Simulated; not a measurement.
# GaN (F-43m): Ga_N, q = −2, part 2 of 2

How does the lattice of GaN (F-43m) respond to Ga_N at charge −2, and which states lie at the filling edge? The model is a cell of 54 host atoms with 1 N taken out and 1 Ga put in.

Plane-wave PAW DFT, r2SCAN; relaxation and single points of a defect supercell at fixed charge in a uniform background.

So far: Starting point; Geometry, r2SCAN.

## (3) Single point on the relaxed structure

Level of this step: plane-wave PAW DFT, r2SCAN; single point of a charged defect supercell on the structure relaxed with r2SCAN; PAW set soft_1.

This run also reports how far each state near the gap is spread.

File qm2.point/input.yaml:

```yaml
crystal:
  checkpoint: "../qm2.relax.run"
  host: checkpoint
total_charge: -2
basis:
  ecutwfc: 500
  xc_grid: 2
hamiltonian:
  xc: r2scan
  pseudopotentials: { kind: paw, paw: { folder: soft_1 } }
kpoints:
  mp_grid: { grid: [2, 2, 2], shift: [0.5, 0.5, 0.5] }
scf:
  occupations: { method: fermi_dirac, width: 0.01 }
  max_iter: 60
output:
  forces: true
  eigenvalues: true
  charged_corrections:
    epsilon: 6.0
    static_epsilon: 10.56
    defect_position: [0.416667, 0.416667, 0.416667]
  eigenstates: { localisation: true }
  populations: true
  band_densities: [{ bands: [v1, v1] }, { bands: [c1, c1] }]
  write_density: true
  write_potential: true
  volumetric_format: npy
checkpoint:
  read: "../qm2.relax.run"
  write: "../qm2.point.run"
  compress: false
  write_wavefunctions: false
  write_every: 100000
```

The run is started by

```sh
> dft run input.yaml --threads 4 --pin off --max-ram 15073MiB --backend cpu --events-out ev --progress --plain --runs-dir out
```

Numbers of over 12 decimals in the logs are rounded to 6 here.

Log:

```text
[...]
crystal.checkpoint: the structure is that of <dir>, a `relax` run, at its step 6: its result, under r2scan at a charge of -2 e; 54 atoms read, 0 with a starting moment; crystal.structure_sha256 for this input is
[...]
Crystal: 54 atoms, lattice volume = 614.353 Å³
Basis set: ecut = 500 eV, 15593 PW (Γ), exchange–correlation on 144×144×144 points (8 copies of the dense FFT grid, shifted against one another)
Bands: 302, of which v1, the nominal top of the filled ones, is band 248 counted from 1 (247 counted from 0)
Symmetry: 1 space group operations
[...]
k-points: 4 of 8 (time reversal used)
[...]
Stability of the state it starts from, as read at its close in the unpolarized treatment: not read negative (Ritz values of 1 − χ₀K, real part plus size of imaginary part, from 1.1 to 1.2, by its mixing steps under no symmetry)
[...]
SCF iter   2: F=-116136.278978 eV  HF=-116136.278978 eV  |F-HF|=6.26e-10  |Δ(HF+E_count)|=   1.21e-9  Δρ=5.11e-7  dr2=1.56e-9  dr2_τ=2.63e-11  ethr=1.00e-12  ⟨swp⟩=6.0  Hψ=5188  notcnv=0
SCF 1 converged in 2 iterations: F = -116136.278978 eV  dr2 = 1.56e-9
[...]
SCF converged after 2 iterations
Free energy (F): -116136.278978 eV
[...]
Internal energy: -116136.278978 eV  (E = F + TS)
E sigma→0 (E₀):  -116136.278978 eV
Fermi energy:    12.293151 eV
[...]
--- Forces (eV/Å), atoms counted from 1 ---
  atom   1  Ga    -0.00160055    -0.00137626    -0.00889948
  atom   2  N      0.00175766    -0.00443946     0.00160232
  [... 7 atoms left out ...]
  atom  10  N     -0.00007012     0.00484424     0.00559185
  [... 5 atoms left out ...]
  atom  16  N     -0.01242947     0.00959933    -0.00087001
  [... 9 atoms left out ...]
  atom  26  N      0.00453003     0.00092818    -0.00603449
  atom  27  Ga    -0.00667250    -0.00286030    -0.00311367
  atom  28  Ga     0.00926024     0.00052176     0.00005483
  atom  29  Ga     0.00949027     0.00940533    -0.00864946
  [... 2 atoms left out ...]
  atom  32  N      0.00567359     0.00599573    -0.00355103
  atom  33  Ga     0.01891340    -0.01686834     0.01278620
  atom  34  N     -0.01242530     0.01103158    -0.00642878
  [... 10 atoms left out ...]
  atom  45  Ga    -0.01301205     0.00792617     0.00695366
  [... 9 atoms left out ...]
  max |Σ_I F_I| component: 2.69e-3 eV/Å
--- Charged-cell corrections in eV (Makov–Payne, q = -2.000 e, ε = 6.000 of the electrons, 10.560 with the ions) ---
[...]
E_corr1          = +1.630788  (monopole, q²α_M/2εL)
  F Makov-Payne    = n/a  (the rows are of the electrons' constant alone; dft place-levels tells what screens the charge)
[...]
--- Band table (eV) ---
[...]
[... further k-points left out ...]
--- Löwdin populations: 54 sites ---
  site symbol       q [e]
     0     Ga     12.1867
     1      N      5.8283
  [... 7 atoms left out ...]
     9      N      5.8282
  [... 5 atoms left out ...]
    15      N      5.8288
  [... 9 atoms left out ...]
    25      N      5.8281
    26     Ga     12.4321
    27     Ga     13.7168
    28     Ga     12.4371
  [... 2 atoms left out ...]
    31      N      5.8288
    32     Ga     12.4371
    33      N      5.8279
  [... 10 atoms left out ...]
    44     Ga     12.4368
  [... 9 atoms left out ...]
  spilling = 0.001707 (of n_electrons = 496.000000)
--- Band densities, each state counted as filled ---
  window                                       electrons  max residual (eV)  cut levels
  bands: [v1, v1]                               2.000000             3.1e-9           0
  bands: [c1, c1]                               2.000000             6.8e-6           0
```

The job ended after 60 s (4 threads of Arm Neoverse V1, shared host; peak memory 4.4 GiB; 3.9 min of CPU time).

States next to the filling edge at the first k-point, on the run's own zero (eigenstates.tsv). The participation number counts the atoms that a state is spread over, of 54; bands count from 0.

| spin | band | energy (eV) | occupation | participation | largest share on | share |
| --- | --- | --- | --- | --- | --- | --- |
| both | 242 | 9.027 | 2.00 | 26.0 | N54 | 0.09 |
| both | 243 | 9.368 | 2.00 | 30.3 | N48 | 0.05 |
| both | 244 | 9.369 | 2.00 | 30.3 | N36 | 0.05 |
| both | 245 | 11.584 | 2.00 | 8.8 | Ga28 | 0.25 |
| both | 246 | 12.025 | 2.00 | 8.0 | Ga28 | 0.26 |
| both | 247 | 12.027 | 2.00 | 7.9 | Ga28 | 0.26 |
| both | 248 | 12.553 | 0.00 | 52.3 | Ga27 | 0.03 |
| both | 249 | 14.018 | 0.00 | 49.2 | Ga27 | 0.05 |
| both | 250 | 14.168 | 0.00 | 46.0 | Ga7 | 0.04 |
| both | 251 | 14.170 | 0.00 | 46.1 | Ga33 | 0.04 |
| both | 252 | 14.282 | 0.00 | 46.9 | Ga1 | 0.03 |

Under r2SCAN at the first k-point of a 2×2×2 shifted mesh, the highest filled state is spread over 8 of 54 atoms, and the lowest empty one, 0.53 eV above it, is spread over 52 of 54 atoms.

Valence electrons by atom (Löwdin), nearest atoms first, with the excess over far atoms of the same element, which can also hold differences between inequivalent host sites (the log counts sites from 0):

| atom | distance from the centre (Å) | electrons | excess |
| --- | --- | --- | --- |
| Ga28 | 0.01 | 13.717 | 1.526 |
| Ga33 | 2.13 | 12.437 | 0.246 |
| Ga27 | 2.13 | 12.432 | 0.241 |
| Ga45 | 2.14 | 12.437 | 0.246 |
| Ga29 | 2.14 | 12.437 | 0.246 |
| N32 | 3.27 | 5.829 | 0.003 |
| N26 | 3.27 | 5.828 | 0.002 |
| N34 | 3.27 | 5.828 | 0.002 |

Smooth density of the highest filled band in the ac plane at fractional y = 0.417, through the centre, with atoms of N and Ga within 0.45 Å of it.

Values in units of 1e-2 Å⁻³, 13 rows by 16 columns, each cell a mean:
```
0.1 0.0 0.0 0.0 0.1 0.2 0.2 0.2 0.1 0.0 0.0 0.0 0.4 1.1 0.6 0.3
1.3 0.2 0.0 0.0 0.0 0.3 0.6 0.3 0.1 0.0 0.0 0.0 0.0 0.1 0.2 0.9
5.3 2.0 0.6 0.1 0.1 0.3 1.6 0.9 0.1 0.0 0.0 0.2 0.1 0.0 0.1 0.8
0.3 6.7 4.7 0.2 0.3 0.3 2.7 1.7 0.1 0.0 0.0 0.1 0.2 0.1 0.0 0.1
0.0 0.5 0.8 0.5 2.3 2.3 0.7 0.4 0.1 0.0 0.0 0.0 0.0 0.0 0.0 0.0
0.0 0.0 0.1 1.1 4.2 6.2 3.4 0.8 0.1 0.0 0.0 0.0 0.0 0.0 0.0 0.0
0.3 0.2 0.1 0.8 3.2 4.6 2.8 1.0 0.9 0.3 0.3 0.9 0.3 0.3 0.1 0.2
1.1 1.7 1.1 0.2 1.2 1.8 7.3 4.4 3.4 2.6 0.5 3.5 2.4 1.5 0.4 0.3
0.1 0.2 0.5 0.1 0.2 0.7 1.0 3.1 6.3 6.4 2.5 0.4 0.6 0.3 0.3 0.2
0.0 0.0 0.0 0.0 0.1 0.1 0.5 1.6 3.3 3.8 2.2 0.4 0.1 0.0 0.0 0.1
0.0 0.0 0.0 0.0 0.0 0.2 0.3 0.2 0.5 0.5 0.4 1.4 0.5 0.1 0.0 0.0
0.1 0.1 0.0 0.0 0.0 0.2 1.6 0.6 0.0 0.0 0.7 8.1 3.8 0.3 0.0 0.0
0.0 0.1 0.1 0.0 0.0 0.1 0.8 0.6 0.0 0.0 0.1 0.4 4.0 3.6 0.6 0.1
```
Columns run along a (9.5 Å), rows up along c (9.5 Å). Atoms in or near the plane, at fractional coordinates: N at (0.08, 0.08), N at (0.07, 0.42), N at (0.07, 0.76), N at (0.42, 0.07), Ga at (0.42, 0.42), N at (0.42, 0.76), N at (0.76, 0.07), N at (0.76, 0.42), N at (0.75, 0.75).

Smooth density of the lowest empty band in the ac plane at fractional y = 0.417, through the centre, with atoms of N and Ga within 0.45 Å of it.

Values in units of 1e-2 Å⁻³, 13 rows by 16 columns, each cell a mean:
```
0.2 0.2 0.1 0.1 0.2 0.1 0.1 0.1 0.1 0.4 0.6 0.4 0.1 0.1 0.0 0.1
0.3 0.2 0.3 0.3 0.2 0.1 0.2 0.0 0.0 0.1 0.2 0.2 0.1 0.1 0.0 0.1
1.6 1.8 0.3 0.3 0.2 0.6 2.2 0.8 0.1 0.1 0.4 2.4 1.6 0.2 0.1 0.1
0.5 2.1 1.1 0.1 0.2 0.2 2.0 1.7 0.2 0.4 0.2 1.4 3.3 0.8 0.2 0.3
0.5 0.2 0.2 0.1 0.1 0.1 0.1 0.2 0.1 0.5 0.6 0.3 0.4 0.3 0.2 0.6
0.4 0.2 0.0 0.0 0.1 0.2 0.2 0.1 0.0 0.2 0.4 0.3 0.1 0.1 0.1 0.3
0.7 0.7 0.1 0.0 0.1 0.2 0.2 0.3 0.1 0.0 0.2 0.8 0.5 0.1 0.0 0.1
1.4 3.1 1.2 0.1 0.3 0.3 0.4 0.3 0.3 0.1 0.1 1.8 2.7 0.8 0.0 0.1
0.2 0.7 0.6 0.1 0.2 0.4 0.4 0.2 0.2 0.2 0.1 0.2 0.8 0.4 0.1 0.1
0.2 0.2 0.2 0.3 0.2 0.1 0.2 0.2 0.1 0.1 0.1 0.2 0.3 0.2 0.2 0.2
0.7 0.5 0.2 0.4 0.2 0.2 0.4 0.1 0.0 0.0 0.1 0.3 0.2 0.3 0.3 0.1
2.0 4.2 1.1 0.2 0.2 0.6 2.9 1.3 0.1 0.2 0.2 1.8 2.0 0.3 0.2 0.1
0.4 2.2 1.8 0.2 0.2 0.2 1.4 1.5 0.2 0.5 0.4 0.5 1.8 1.0 0.1 0.2
```
Columns run along a (9.5 Å), rows up along c (9.5 Å). Atoms in or near the plane, at fractional coordinates: N at (0.08, 0.08), N at (0.07, 0.42), N at (0.07, 0.76), N at (0.42, 0.07), Ga at (0.42, 0.42), N at (0.42, 0.76), N at (0.76, 0.07), N at (0.76, 0.42), N at (0.75, 0.75).

Electrostatic potential energy in the ac plane at fractional y = 0.417, through the centre, with atoms of N and Ga within 0.45 Å of it. With pseudopotentials it is smooth inside the atoms' cores, unlike the true potential.

Values in eV, 13 rows by 16 columns, each cell a mean:
```
  2   8  12   9   3   4   5  11  11   3   6   2  10  12   6   5
  2   8  13  13  10   4   5  13  14  12   6   4  11  14  13   8
-20 -23   7  11  11  -1 -29  -7  12  12   8 -22 -13  11  12  11
 -4 -28  -8   5   2   4 -17 -25   5   3   5 -13 -32  -2   4   4
  3   7  11   9   3   2   8  10   9   2   7   3   7   9   4   6
  2   7  13  14  10   4   8  14  14   9   3   2  11  14  11   5
 -8  -3  13  14  11   6  10   9  13  14  11  -9  -2  13  14  11
-16 -37  -4  11  10   7  14  14   7  11  10 -17 -37  -4   8   7
  2  -4   2   5   3   4   7   9   5   4   3   4  -3   1   2   5
  1   7  12  10   3   2   8  12  13  10   3   1   9  12   8   3
  2   5  13  13  11   6   6  13  14  14  11   4   9  13  13  11
-15 -34  -3  10  10  -1 -32 -11  11  10  10 -22 -26   5  10  10
  1 -17 -11   4   2   2 -15 -23   4   1   3  -3 -25  -7   2   3
```
Columns run along a (9.5 Å; values clipped at the 3rd and 97th percentile), rows up along c (9.5 Å). Atoms in or near the plane, at fractional coordinates: N at (0.08, 0.08), N at (0.07, 0.42), N at (0.07, 0.76), N at (0.42, 0.07), Ga at (0.42, 0.42), N at (0.42, 0.76), N at (0.76, 0.07), N at (0.76, 0.42), N at (0.75, 0.75).

From the caveats of place-levels on the r2SCAN run of this state at a 2×2×2 shifted mesh, each cut to its opening words:

- charge −2: it parts from the run that its charge is read beside by 2 carriers, of which the mean alone is read, by its potential at epsilon 6, taken for that of held ions [...]
- charge −2: a band-filling correction moves a carrier to the host's band edge, which changes its energy by -0.922 eV
- charge −2: its alignment with the host at atomic sites is doubtful: the mean over the far sites moves by +0.2492 eV from their farther parts to their nearer, more than [...]

## (4) Outcome

```yaml
charge: −2
total_moment: none, the run has no spin polarisation
energy_gained_in_the_first_finished_relaxation_of_this_state_as_set_up: 4.49 eV, from the randomly displaced start
largest_displacement_from_the_ideal_sites: 0.19 Å
neighbours_of_ga28: Ga 2.13, Ga 2.13, Ga 2.13, Ga 2.14, N 3.27, N 3.27, N 3.27, N 3.27, N 3.27, N 3.27, N 3.27, N 3.27, N 3.27, N 3.27 Å
move_of_ga28_off_its_site: 0.01 Å
highest_filled_state_at_the_first_k_point: spread over 8 of 54 atoms
lowest_empty_state_at_the_first_k_point: 0.53 eV above it, spread over 52 of 54 atoms
```

At charge −2 the cell relaxes by 4.49 eV from its start (a figure that depends in part on that start) in its first finished relaxation; after the last one (r2SCAN) atoms stand up to 0.19 Å from the ideal sites; at the first k-point the highest filled state is spread over 8 of 54 atoms and the lowest empty one lies 0.53 eV above it. place-levels (r2SCAN) holds charge −2 at 0 μB (lowest) and 2 μB (1.06 eV over the lowest), and puts (−1/−2) at 2.17 eV (with band filling) (no change of the lowest state) above the valence top, with a gap of 2.17 eV. The energy fell by 4.493 eV from the randomly displaced start; against the sites as typed, Ga29 ends farthest off, by 0.19 Å, once the mean shift is taken out. Against a neutral run at the same places, place-levels reads the difference in charge as narrow (1.09 Å where it is widest against the cell, wide from 1.35 Å); the carrier so read can be that of either run. Under r2SCAN at a 2×2×2 shifted mesh, the place-levels run that reads this state adds a band-filling term of -0.92 eV, which it does where it finds carriers beyond a band edge of the host. What this leaves open: r2SCAN makes the gap too small and tends to spread out bound carriers.

[Logs are printed without paths, hosts, clocks, repeated set-up lines and the standing remarks that a program may print on its own settings, such as how far it seeks lower states.]

[Hosts, paths, dates, database ids (printed as entryN), source tags and the programs' standing remarks are cut or masked in the printed files.]

[A defect's name tells the site on which it was built; relaxed atoms can leave that site.]

[For some hosts the program warned that the k-mesh of the response run may be too coarse for force constants and the static dielectric constant; such warnings are not shown here.]
